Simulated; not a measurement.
Records of electronic-structure calculations.

```xyz
2
Lattice="0.000 2.725 2.725 2.725 0.000 2.725 2.725 2.725 0.000" Properties=species:S:1:pos:R:3 pbc="T T T" subject="GaP: dynamical quadrupoles" method="DFT LDA, scalar-relativistic, plane waves, norm-conserving pseudopotentials" program="unnamed code" settings_of_one_run="cutoff 1088.46 eV, 4×4×4 k-mesh, fixed occupations" cost="3 runs, 17 min in all on 4 threads of Arm Neoverse V2, shared host (the runs of this entry)" notes="The program’s warnings: field response mesh resolution." largest_quadrupole_component_8x8x8_mesh="8.14 e·Å" largest_clamped_ion_piezoelectric_component="0.817 C/m²"
Ga    0.000    0.000    0.000
P     4.088    4.088    4.088
```

[Launcher and loader lines and one remark on files are left out of these logs.]

[Logs are printed without paths, hosts, clocks, repeated set-up lines and the standing remarks that a program may print on its own settings, such as how far it seeks lower states.]

[Hosts, paths, dates, database ids (printed as entryN), source tags and the programs' standing remarks are cut or masked in the printed files.]
